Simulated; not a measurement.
**The vacancy V_S in CdS (F-43m) at charge +1**

How does the lattice of CdS (F-43m) respond to V_S at charge +1, and which states lie at the filling edge? The model is a cell of 54 host atoms with 1 S taken out.

Main program and level: unnamed code; plane-wave PAW DFT, r2SCAN; relaxation and single points of a defect supercell at fixed charge in a uniform background.

### Step 1. The starting structure

The cell holds 53 atoms: 27 Cd and 26 S. Its edges and angles: a = 12.471 Å, b = 12.471 Å, c = 12.471 Å, α = 60.0°, β = 60.0°, γ = 60.0°. It derives from CdS (space group F-43m). Nearest the centre at fractional (0.250, 0.583, 0.583): Cd16 at 2.55 Å, Cd32 at 2.55 Å, Cd28 at 2.55 Å, Cd34 at 2.55 Å, S11 at 4.16 Å, S25 at 4.16 Å, S6 at 4.16 Å, S8 at 4.16 Å. The cell carries charge +1.

As a file:

```xyz
53
Lattice="0.0000 8.8180 8.8180 8.8180 0.0000 8.8180 8.8180 8.8180 0.0000" Properties=species:S:1:pos:R:3 pbc="T T T"
Cd    0.0000    0.0000    0.0000
S     4.4090    4.4090    4.4090
Cd    2.9393    2.9393    0.0000
S     7.3484    7.3484    4.4090
Cd    5.8787    5.8787    0.0000
S    10.2877   10.2877    4.4090
Cd    2.9393    0.0000    2.9393
S     7.3484    4.4090    7.3484
Cd    5.8787    2.9393    2.9393
Cd    8.8180    5.8787    2.9393
S    13.2270   10.2877    7.3484
Cd    5.8787    0.0000    5.8787
S    10.2877    4.4090   10.2877
Cd    8.8180    2.9393    5.8787
S    13.2270    7.3484   10.2877
Cd   11.7574    5.8787    5.8787
S    16.1664   10.2877   10.2877
Cd    0.0000    2.9393    2.9393
S     4.4090    7.3484    7.3484
Cd    2.9393    5.8787    2.9393
S     7.3484   10.2877    7.3484
Cd    5.8787    8.8180    2.9393
S    10.2877   13.2270    7.3484
Cd    2.9393    2.9393    5.8787
S     7.3484    7.3484   10.2877
Cd    5.8787    5.8787    5.8787
S    10.2877   10.2877   10.2877
Cd    8.8180    8.8180    5.8787
S    13.2270   13.2270   10.2877
Cd    5.8787    2.9393    8.8180
S    10.2877    7.3484   13.2270
Cd    8.8180    5.8787    8.8180
S    13.2270   10.2877   13.2270
Cd   11.7574    8.8180    8.8180
S    16.1664   13.2270   13.2270
Cd    0.0000    5.8787    5.8787
S     4.4090   10.2877   10.2877
Cd    2.9393    8.8180    5.8787
S     7.3484   13.2270   10.2877
Cd    5.8787   11.7574    5.8787
S    10.2877   16.1664   10.2877
Cd    2.9393    5.8787    8.8180
S     7.3484   10.2877   13.2270
Cd    5.8787    8.8180    8.8180
S    10.2877   13.2270   13.2270
Cd    8.8180   11.7574    8.8180
S    13.2270   16.1664   13.2270
Cd    5.8787    5.8787   11.7574
S    10.2877   10.2877   16.1664
Cd    8.8180    8.8180   11.7574
S    13.2270   13.2270   16.1664
Cd   11.7574   11.7574   11.7574
S    16.1664   16.1664   16.1664
```

Screening for the image-charge correction: ε∞ = 6.49, ε0 = 10.34, computed on the host (DFPT, PBEsol, on the r2SCAN cell), and a cell off the functional's own equilibrium shifts the ionic part.

The cell's shortest repeat is 12.5 Å.

The total moment is held at 1 μB.

### Step 2. Geometry, r2SCAN

Random displacements of about 0.05 Å break the site symmetry at the start, so that the relaxation can reach a distorted minimum if there is one. Forces are taken at one point at (¼, ¼, ¼). The cell holds 1 electron fewer than the neutral one, with a uniform background that keeps it neutral on the whole. The electron count is odd, so at least one spin is unpaired; this run locks the moment at 1 μB.

File qp1_M1.relax/input.yaml:

```yaml
crystal:
  lattice:
    - [0.0, 2.93934313, 2.93934313]
    - [2.93934313, 0.0, 2.93934313]
    - [2.93934313, 2.93934313, 0.0]
  atoms:
    - { symbol: Cd, position: [0.0, 0.0, 0.0] }
    - { symbol: S, position: [0.75, 0.75, 0.75] }
  supercell: [3, 3, 3]
  defects: [{ vacancy: 9 }]
total_charge: 1
basis:
  ecutwfc: 500
  xc_grid: 2
hamiltonian:
  xc: r2scan
  pseudopotentials: { kind: paw, paw: { folder: soft_1 } }
kpoints:
  mp_grid: { grid: [1, 1, 1], shift: [0.25, 0.25, 0.25] }
magnetization:
  spin_polarized: true
  initial_magnetization: 1
  spin_locking: { lock_magnetization: hard }
scf:
  occupations: { method: fixed }
  max_iter: 80
output:
  forces: true
  charged_corrections: { epsilon: 6.49, static_epsilon: 10.34 }
relax:
  f_tol: 0.02
  max_steps: 80
  random_displacement: { amplitude: 0.05, seed: 3629 }
checkpoint:
  write: "../qp1_M1.relax.run"
  compress: false
  write_wavefunctions: true
  write_every: 100000
```

Run with:

```bash
dft run input.yaml --threads 6 --pin off --max-ram 37683MiB --backend cuda --events-out ev --progress --plain --runs-dir out
```

Numbers of over 12 decimals in the logs are rounded to 6 here.

The log of the run:

```text
[... repeated set-up lines and file paths are left out, and long positions are rounded to six places ...]
Warning: This run holds its total moment fixed (magnetization.spin_locking.lock_magnetization: hard) and mixes its density by anderson or broyden (scf.mixing.algorithm, typed or taken by auto). [...]
Engine: dft, x86_64-unknown-linux-gnu
Pseudopotentials: kind: paw
Pseudopotential: Cd, paw, valence charge 20, recommended cutoff 500 eV (meta_gga), soft_1/Cd.paw
Pseudopotential: S, paw, valence charge 6, recommended cutoff 500 eV (meta_gga), soft_1/S.paw
Functional definition: r2SCAN
  parameter k0 = 0.174
  parameter k1 = 0.065
  parameter a1 = 4.9479
  exchange = r2scan_x(k0 = k0, k1 = k1, a1 = a1)
  correlation = r2scan_c
device memory: the entry about to start is reckoned to put 9.9 GiB on a device that reports 78.6 GiB free
GPU FFT provider: cuFFT
GPU libraries: cuBLAS 13.8.2, cuFFT 12.4.0, cuSOLVER 12.3.4
Crystal: 53 atoms, lattice volume = 1371.338 Å³
Basis set: ecut = 500 eV, 34717 PW (Γ), exchange–correlation on 192×192×192 points (8 copies of the dense FFT grid, shifted against one another)
Bands: 418, of which v1, the nominal top of the filled ones, is band 348 counted from 1 (347 counted from 0)
Symmetry: 1 space group operations
k-points: 1
Non-local potential: Cd, projectors of the file, l = 0: 3, l = 1: 2, l = 2: 2, l = 3: 1
Non-local potential: S, projectors of the file, l = 0: 2, l = 1: 2, l = 2: 1
PAW form: soft (Blöchl's): semilocal exchange-correlation on the pseudo side does not see the compensation charge
PAW frozen core: Cd, regenerated for the run's functional (the file was generated under x = pbe(κ = 0.804, μ = 0.219515), c = pbe(β = 0.066725))
PAW frozen core: S, regenerated for the run's functional (the file was generated under x = pbe(κ = 0.804, μ = 0.219515), c = pbe(β = 0.066725))
PAW one-centre angular grid: Cd, 590 points (default); XC on 160 Gauss nodes
PAW one-centre angular grid: S, 302 points (default); XC on 160 Gauss nodes
Initial density: superposition of atomic densities (chi_scale 0.1, normalization cell, long waves kept (reshape's long-wave potential 0.17 eV rms))
Starting moments: Σ|m| = 1 μB on 53 of 53 sites
Initial wavefunctions: pseudopotential atomic-orbital guess
GPU buffer pool allocated for 884736 grid points (all kernels)
GPU transforms: local potential: pruned to the plane-wave sphere, on 90×90×90; band sums: pruned to the plane-wave sphere, on 96×96×96
Functional: x = r2scan, c = r2scan; τ floored in thin density (d = 2e-4 eV/Å³)
iter 1 solved again at ethr=1.93e-3 eV; its pass at ethr=3.10e-3 eV (dr2=1.34e1 eV) is discarded
SCF iter   1: F=—  HF=-246839.690631 eV  |F-HF|=—  |Δ(HF+E_count)|=         —  Δρ=1.79e-2 (↑1.67e-2 ↓1.79e-2)  dr2=1.34e1  dr2_τ=9.61e-2  dr2_m=1.89e-2  M=1.000 μB ∫|m|=1.026 μB  β_m=1.20  ethr=1.93e-3  ⟨swp⟩=1.0  Hψ=3322  notcnv=0  defer=132
preconditioner: auto → Resta (q_TF=auto, 2.436 Å⁻¹)  ε∞=4.2  [insulator: Δε(μ)=1.051 eV  Ē_g=12.325 eV  n_scr=330 (ndim 8)  ℏωp=21.9 eV  f_vac=0.087  ε∞_Penn≈4.2]
spin=Collinear: Resta preconditioning applied to the charge; magnetization (m = ρ↑ − ρ↓) channel mixes plain (no charge-response kernel on spin).
SCF iter   2: F=—  HF=-246838.661291 eV  |F-HF|=—  |Δ(HF+E_count)|=    1.03e0  Δρ=1.13e-2 (↑1.13e-2 ↓1.13e-2)  dr2=5.79e0  dr2_τ=1.01e-1  dr2_m=5.38e-4  M=1.000 μB ∫|m|=1.101 μB  β_m=1.20  ethr=1.92e-3  ⟨swp⟩=3.0  Hψ=1174  notcnv=0  defer=135  κ⁻¹=1.0e0(r=1)
SCF iter   3: F=—  HF=-246838.858557 eV  |F-HF|=—  |Δ(HF+E_count)|=   1.97e-1  Δρ=4.64e-3 (↑4.64e-3 ↓4.60e-3)  dr2=9.91e-1  dr2_τ=7.21e-3  dr2_m=1.22e-3  M=1.000 μB ∫|m|=1.113 μB  β_m=1.20  ethr=8.33e-4  ⟨swp⟩=2.5  Hψ=1363  notcnv=0  defer=137  κ⁻¹=5.8e-2(r=2)
SCF iter   4: F=—  HF=-246839.006203 eV  |F-HF|=—  |Δ(HF+E_count)|=   1.48e-1  Δρ=2.41e-3 (↑2.33e-3 ↓2.41e-3)  dr2=2.48e-1  dr2_τ=1.66e-3  dr2_m=4.47e-4  M=1.000 μB ∫|m|=1.097 μB  β_m=1.20  ethr=1.43e-4  ⟨swp⟩=2.5  Hψ=867  notcnv=0  defer=137  κ⁻¹=2.0e-2(r=3)
SCF iter   5: F=—  HF=-246839.054934 eV  |F-HF|=—  |Δ(HF+E_count)|=   4.87e-2  Δρ=7.77e-4 (↑7.77e-4 ↓7.77e-4)  dr2=3.11e-2  dr2_τ=2.25e-4  dr2_m=2.19e-4  M=1.000 μB ∫|m|=1.092 μB  β_m=1.20  ethr=3.57e-5  ⟨swp⟩=2.5  Hψ=1135  notcnv=0  defer=137  κ⁻¹=1.6e-3(r=4)
SCF iter   6: F=—  HF=-246839.068587 eV  |F-HF|=—  |Δ(HF+E_count)|=   1.37e-2  Δρ=4.76e-4 (↑4.76e-4 ↓4.64e-4)  dr2=9.89e-3  dr2_τ=9.06e-5  dr2_m=1.71e-4  M=1.000 μB ∫|m|=1.094 μB  β_m=1.20  ethr=4.48e-6  ⟨swp⟩=2.0  Hψ=1187  notcnv=0  defer=137  κ⁻¹=9.6e-4(r=5)
SCF iter   7: F=—  HF=-246839.065013 eV  |F-HF|=—  |Δ(HF+E_count)|=   3.57e-3  Δρ=2.00e-4 (↑1.97e-4 ↓2.00e-4)  dr2=1.51e-3  dr2_τ=2.17e-5  dr2_m=5.10e-6  M=1.000 μB ∫|m|=1.094 μB  β_m=1.20  ethr=1.42e-6  ⟨swp⟩=2.0  Hψ=997  notcnv=0  defer=137  κ⁻¹=5.3e-5(r=6)
SCF iter   8: F=—  HF=-246839.065976 eV  |F-HF|=—  |Δ(HF+E_count)|=   9.63e-4  Δρ=9.15e-5 (↑9.15e-5 ↓8.73e-5)  dr2=4.33e-4  dr2_τ=3.55e-6  dr2_m=2.12e-6  M=1.000 μB ∫|m|=1.092 μB  β_m=1.20  ethr=2.17e-7  ⟨swp⟩=2.0  Hψ=865  notcnv=0  defer=137  κ⁻¹=2.3e-5(r=7)
SCF iter   9: F=—  HF=-246839.066148 eV  |F-HF|=—  |Δ(HF+E_count)|=   1.72e-4  Δρ=3.03e-5 (↑3.03e-5 ↓3.00e-5)  dr2=2.62e-5  dr2_τ=9.38e-7  dr2_m=6.40e-7  M=1.000 μB ∫|m|=1.093 μB  β_m=1.20  ethr=6.24e-8  ⟨swp⟩=2.0  Hψ=1187  notcnv=0  defer=137  κ⁻¹=3.8e-6(r=8)
SCF iter  10: F=—  HF=-246839.066151 eV  |F-HF|=—  |Δ(HF+E_count)|=   2.77e-6  Δρ=2.17e-5 (↑2.16e-5 ↓2.17e-5)  dr2=1.20e-5  dr2_τ=4.75e-7  dr2_m=7.12e-8  M=1.000 μB ∫|m|=1.093 μB  β_m=1.20  ethr=1.44e-9  ⟨swp⟩=3.5  Hψ=2123  notcnv=0  κ⁻¹=1.1e-6(r=8)
SCF iter  11: F=—  HF=-246839.066165 eV  |F-HF|=—  |Δ(HF+E_count)|=   1.37e-5  Δρ=8.32e-6 (↑8.29e-6 ↓8.32e-6)  dr2=1.72e-6  dr2_τ=4.16e-8  dr2_m=1.01e-7  M=1.000 μB ∫|m|=1.093 μB  β_m=1.20  ethr=1.44e-9  ⟨swp⟩=3.5  Hψ=2019  notcnv=0  κ⁻¹=2.5e-6(r=8)
SCF iter  12: F=-246839.066164 eV  HF=-246839.066164 eV  |F-HF|=4.35e-8  |Δ(HF+E_count)|=   1.18e-6  Δρ=3.52e-6 (↑3.44e-6 ↓3.52e-6)  dr2=6.26e-7  dr2_τ=4.45e-9  dr2_m=6.91e-9  M=1.000 μB ∫|m|=1.093 μB  ethr=2.48e-10  ⟨swp⟩=3.0  Hψ=1638  notcnv=0
SCF 1 converged in 12 iterations: F = -246839.066164 eV  dr2 = 6.26e-7
  greatest PAW one-centre occupation: 1.002 electrons in one spin orbital (limit 2), on the Cd atom at site 15 (counted from 0), in its partial waves of l = 0
relax step   1: F+E_penalty+E_count = -246839.06616384 eV  Δ(F+E_penalty+E_count) = +0.000e0 eV  max|allowed force component| = 6.605e-1 eV/Å  Δτ_max = 0.0000 Å  (12 SCF iters, dr2 threshold 1.00e-5 eV, accepted)
[... the SCF cycles and remarks between the steps are left out from here to the last step ...]
[...]
SCF iter   4: F=—  HF=-246839.665199 eV  |F-HF|=—  |Δ(HF+E_count)|=   8.36e-3  Δρ=5.93e-5 (↑5.93e-5 ↓5.85e-5)  dr2=8.45e-5  dr2_τ=2.27e-6  dr2_m=9.66e-7  M=1.000 μB ∫|m|=1.090 μB  β_m=1.20  ethr=8.59e-8  ⟨swp⟩=2.5  Hψ=1405  notcnv=0  defer=136  κ⁻¹=2.1e-4(r=3)
SCF iter   5: F=—  HF=-246839.683751 eV  |F-HF|=—  |Δ(HF+E_count)|=   1.86e-2  Δρ=3.04e-5 (↑2.97e-5 ↓3.04e-5)  dr2=3.91e-5  dr2_τ=5.25e-7  dr2_m=3.25e-7  M=1.000 μB ∫|m|=1.090 μB  β_m=1.20  ethr=1.22e-8  ⟨swp⟩=2.0  Hψ=1379  notcnv=0  defer=131  κ⁻¹=1.2e-4(r=4)
SCF iter   6: F=—  HF=-246839.683768 eV  |F-HF|=—  |Δ(HF+E_count)|=   1.72e-5  Δρ=8.86e-6 (↑8.86e-6 ↓8.11e-6)  dr2=4.26e-6  dr2_τ=2.54e-8  dr2_m=5.43e-8  M=1.000 μB ∫|m|=1.090 μB  β_m=1.20  ethr=5.63e-9  ⟨swp⟩=2.0  Hψ=1400  notcnv=0  defer=131  κ⁻¹=1.7e-5(r=5)
SCF iter   7: F=—  HF=-246839.683769 eV  |F-HF|=—  |Δ(HF+E_count)|=   1.07e-6  Δρ=8.20e-6 (↑8.20e-6 ↓8.06e-6)  dr2=1.45e-6  dr2_τ=2.92e-8  dr2_m=4.11e-9  M=1.000 μB ∫|m|=1.090 μB  β_m=1.20  ethr=6.12e-10  ⟨swp⟩=2.5  Hψ=1345  notcnv=0  defer=131  κ⁻¹=3.8e-6(r=6)
SCF iter   8: F=—  HF=-246839.683770 eV  |F-HF|=—  |Δ(HF+E_count)|=   1.07e-6  Δρ=3.63e-6 (↑3.56e-6 ↓3.63e-6)  dr2=3.50e-7  dr2_τ=4.93e-9  dr2_m=4.83e-9  M=1.000 μB ∫|m|=1.090 μB  β_m=1.20  ethr=2.08e-10  ⟨swp⟩=2.5  Hψ=1397  notcnv=0  defer=131  κ⁻¹=1.1e-6(r=7)
SCF iter   9: F=-246839.683770 eV  HF=-246839.683770 eV  |F-HF|=1.02e-8  |Δ(HF+E_count)|=   2.52e-7  Δρ=8.12e-7 (↑7.60e-7 ↓8.12e-7)  dr2=3.65e-8  dr2_τ=3.71e-10  dr2_m=5.58e-10  M=1.000 μB ∫|m|=1.090 μB  ethr=1.44e-11  ⟨swp⟩=4.0  Hψ=2640  notcnv=0
SCF 5 converged in 9 iterations: F = -246839.683770 eV  dr2 = 3.65e-8
relax step   5: F+E_penalty+E_count = -246839.68377023 eV  Δ(F+E_penalty+E_count) = -1.494e-3 eV  max|allowed force component| = 1.687e-2 eV/Å  Δτ_max = 0.0364 Å  (9 SCF iters, accepted)
NSCF: frozen V_eff on 1 k-points
the band table was solved once a step of the walk had ended and its energy, with any forces and stress, was formed, with the checks that follow a solve (4434 applications of the Hamiltonian). They found nothing against the state; [...]
iter 1 solved again at ethr=5.27e-12 eV; its pass at ethr=3.10e-3 eV (dr2=3.66e-8 eV) is discarded
SCF iter   1: F=—  HF=-246839.683770 eV  |F-HF|=—  |Δ(HF+E_count)|=         —  Δρ=8.13e-7 (↑7.60e-7 ↓8.13e-7)  dr2=3.65e-8  dr2_τ=3.70e-10  dr2_m=5.60e-10  M=1.000 μB ∫|m|=1.090 μB  β_m=1.20  ethr=5.27e-12  ⟨swp⟩=2.0  Hψ=3017  notcnv=0
SCF iter   2: F=-246839.683770 eV  HF=-246839.683770 eV  |F-HF|=1.60e-8  |Δ(HF+E_count)|=  2.04e-10  Δρ=5.87e-7 (↑5.87e-7 ↓5.85e-7)  dr2=2.33e-8  dr2_τ=1.77e-10  dr2_m=2.28e-11  M=1.000 μB ∫|m|=1.090 μB  ethr=5.25e-12  ⟨swp⟩=2.5  Hψ=1753  notcnv=0
SCF 6 converged in 2 iterations: F = -246839.683770 eV  dr2 = 2.33e-8
NSCF: frozen V_eff on 1 k-points
the band table was solved once a step of the walk had ended and its energy, with any forces and stress, was formed, with the checks that follow a solve (3310 applications of the Hamiltonian). They found nothing against the state; [...]
SCF converged after 2 iterations
Stability not checked: this state was not tested for a lower state beside it, because the mixer in use, unlike msr1, does not test its closes by its own steps (another_mixer; see scf.mixing.algorithm and scf.lower_state_search)
Magnetization: 1.0000 μB (348.0000 up, 347.0000 down)
Absolute magnetization: 1.1039 μB (∫|ρ↑−ρ↓|, with the PAW one-centre terms)
Spin contamination: 0.0024 ħ² per cell (⟨S²⟩ above its minimum at these occupations)
Per-site moments (μB) at R_I (Å): [(0.000134836, 1.044496), (0.00380779, 1.041755), (0.000374251, 1.039191), [... 50 left out ...]
Free energy (F): -246839.683770 eV
Harris-Foulkes:  -246839.683770 eV  (|F-HF|=1.60e-8)
Internal energy: -246839.683770 eV  (E = F + TS)
E sigma→0 (E₀):  -246839.683770 eV
Fermi energy:    7.161830 (↑ 7.161830, ↓ 6.126059) eV
--- Per-component energies (eV) ---
  E_band       = -14701.983690
  E_kinetic    = 14622.258168
  E_local      = -110968.063382  (includes V_loc(G=0)·N_el)
  E_nonlocal   = 4171.871610
  E_hartree    = 50507.596688
  E_xc         = -6181.029392
  E_vxc        = -8144.805785  (∫ρ·V_xc dr)
  E_paw        = -127333.969518  (= ΣΔE_a)
  E_vpaw       = -15908.758665  (= ΣTr[D̂ρ^β])
  E_aug_tail   = 0.000370  (compensation charges beyond the density's cutoff)
  E_vtau       = 510.322792  (kinetic-family band-sum trace: ∫τ·v_τ [+ j·A + Jᵃ·Aᵃ] dr)
  E_ewald      = -71640.245731
  E_core_change = -18.102583  (= ΣΔE_core)
  E_smearing   = -0.000000  (= −TS)
  E_closure    = 0.000000  (closes the sum)
  E_deformation_potential = 12.314584  (in the stress; not in F)
  Σ components = -246839.683770   (vs F -246839.683770, Δ=0.00e0)
--- Forces (eV/Å), atoms counted from 1 ---
  atom   1  Cd     0.00468590     0.00994262     0.00367019
  atom   2  S     -0.01045968    -0.01187408     0.00004131
  [... 3 atoms left out ...]
  atom   6  S     -0.00613426    -0.00924492     0.00144236
  [... 4 atoms left out ...]
  atom  11  S     -0.00245795    -0.01186373     0.00188453
  [... 3 atoms left out ...]
  atom  15  S     -0.00461785    -0.00505667     0.00139474
  atom  16  Cd    -0.00418369     0.00050915     0.00333693
  [... 11 atoms left out ...]
  atom  28  Cd     0.00340196     0.00051021    -0.00092887
  [... 3 atoms left out ...]
  atom  32  Cd     0.00028208     0.00637059    -0.00111294
  [... 1 atom left out ...]
  atom  34  Cd     0.00307306     0.00577984     0.00258821
  [... 10 atoms left out ...]
  atom  45  S     -0.00773407    -0.00572706    -0.00094445
  [... 1 atom left out ...]
  atom  47  S     -0.00572911    -0.00805950    -0.00154165
  [... 3 atoms left out ...]
  atom  51  S     -0.00729802    -0.00244182    -0.00175771
  [... 2 atoms left out ...]
  max |Σ_I F_I| component: 2.56e-3 eV/Å
--- Charged-cell corrections in eV (Makov–Payne, q = +1.000 e, ε = 10.340) ---
  F (periodic)     = -246839.683770  (uncorrected; the corrections below are reported, never added to it)
  E_corr1          = +0.181020  (monopole, q²α_M/2εL)
  F Makov-Payne    = -246839.502750  (F + E_corr1; no measured alignment; for a localised charge, not one spread in a band: unchecked)
  no potential alignment in this run, which stands beside a crystal: run the host's input off dft write-host-input, and read the two finished runs by dft place-levels (neither reads a slab, a wire or a sheet, whose cell leaves a vacuum)
--- Band table (eV) ---
  k-point 0 ↑: bands = ["-98.2433", "-98.1408", "-98.1406", "-98.1333", [... 410 left out ...] "13.8668", "13.8686", "13.8716", "13.8896"]
  k-point 0 ↓: bands = ["-98.2395", "-98.1364", "-98.1362", "-98.1289", [... 410 left out ...] "13.8879", "13.8886", "13.8935", "13.8992"]
--- Relaxed structure (5 steps of the walk, 5 accepted, 0 SCFs on fresh bases) ---
  F+E_penalty+E_count = -246839.68377023 eV   max|allowed force component| = 1.687e-2 eV/Å
  atoms:
    - { symbol: Cd, position: [5.583079311263854e-5, 0.000504, -0.000986] }
    - { symbol: S, position: [0.249637, 0.250611, 0.249375] }
    [... 3 atoms left out ...]
    - { symbol: S, position: [0.249241, 0.252578, 0.915864] }
    [... 4 atoms left out ...]
    - { symbol: S, position: [0.248605, 0.582517, 0.918338] }
    [... 3 atoms left out ...]
    - { symbol: S, position: [0.248742, 0.919467, 0.581208] }
    - { symbol: Cd, position: [-0.014877, 0.671769, 0.670474] }
    [... 11 atoms left out ...]
    - { symbol: Cd, position: [0.337447, 0.320371, 0.669969] }
    [... 3 atoms left out ...]
    - { symbol: Cd, position: [0.337967, 0.671682, 0.317719] }
    [... 1 atom left out ...]
    - { symbol: Cd, position: [0.342630, 0.676487, 0.675277] }
    [... 10 atoms left out ...]
    - { symbol: S, position: [0.918865, 0.582577, 0.581244] }
    [... 1 atom left out ...]
    - { symbol: S, position: [0.918634, 0.583051, 0.916027] }
    [... 3 atoms left out ...]
    - { symbol: S, position: [0.918559, 0.917333, 0.581788] }
    [... 2 atoms left out ...]
```

Wall time 15 s (1 × NVIDIA H100 80GB HBM3 with 6 threads of AMD EPYC 7R13 (Zen 3), shared host); peak memory 3.4 GiB; 27 s of CPU time.

Relaxation path:

| step | energy less that of the first step (eV) | largest force component (eV/Å) |
| --- | --- | --- |
| 1 | 0.0000 | 0.6605 |
| 2 | -0.5635 | 0.1572 |
| 3 | -0.6133 | 0.0478 |
| 4 | -0.6161 | 0.0314 |
| 5 | -0.6176 | 0.0169 |

The atoms that moved most (Å, from the sites as typed, ahead of the random displacement, the mean shift of all atoms taken out):

| atom | dx | dy | dz | length |
| --- | --- | --- | --- | --- |
| Cd34 | 0.163 | 0.164 | 0.162 | 0.283 |
| Cd16 | 0.080 | -0.092 | -0.093 | 0.153 |
| Cd32 | -0.093 | -0.091 | 0.079 | 0.152 |
| Cd28 | -0.084 | 0.071 | -0.085 | 0.139 |
| Cd14 | -0.004 | -0.036 | -0.003 | 0.036 |
| Cd26 | -0.035 | -0.003 | -0.003 | 0.036 |
| Cd10 | -0.003 | -0.002 | -0.035 | 0.035 |
| Cd44 | -0.031 | -0.007 | -0.008 | 0.032 |

The largest force component ends at 0.0169 eV/Å, within the tolerance of 0.02 eV/Å. The energy fell by 0.62 eV, counted from the randomly displaced start.

Neighbours of the ideal centre at the end:

| atom | distance (Å) |
| --- | --- |
| Cd28 | 2.678 |
| Cd16 | 2.697 |
| Cd32 | 2.705 |
| Cd34 | 2.828 |
| S6 | 4.136 |
| S21 | 4.139 |
| S47 | 4.141 |
| S4 | 4.142 |
| S45 | 4.147 |
| S51 | 4.149 |
| S25 | 4.151 |
| S8 | 4.152 |
| S13 | 4.154 |
| S11 | 4.164 |
| S27 | 4.167 |
| S15 | 4.171 |

(Part 1 of 2 ends here.)

[Logs are printed without paths, hosts, clocks, repeated set-up lines and the standing remarks that a program may print on its own settings, such as how far it seeks lower states.]

[Hosts, paths, dates, database ids (printed as entryN), source tags and the programs' standing remarks are cut or masked in the printed files.]

[A defect's name tells the site on which it was built; relaxed atoms can leave that site.]

[For some hosts the program warned that the k-mesh of the response run may be too coarse for force constants and the static dielectric constant; such warnings are not shown here.]
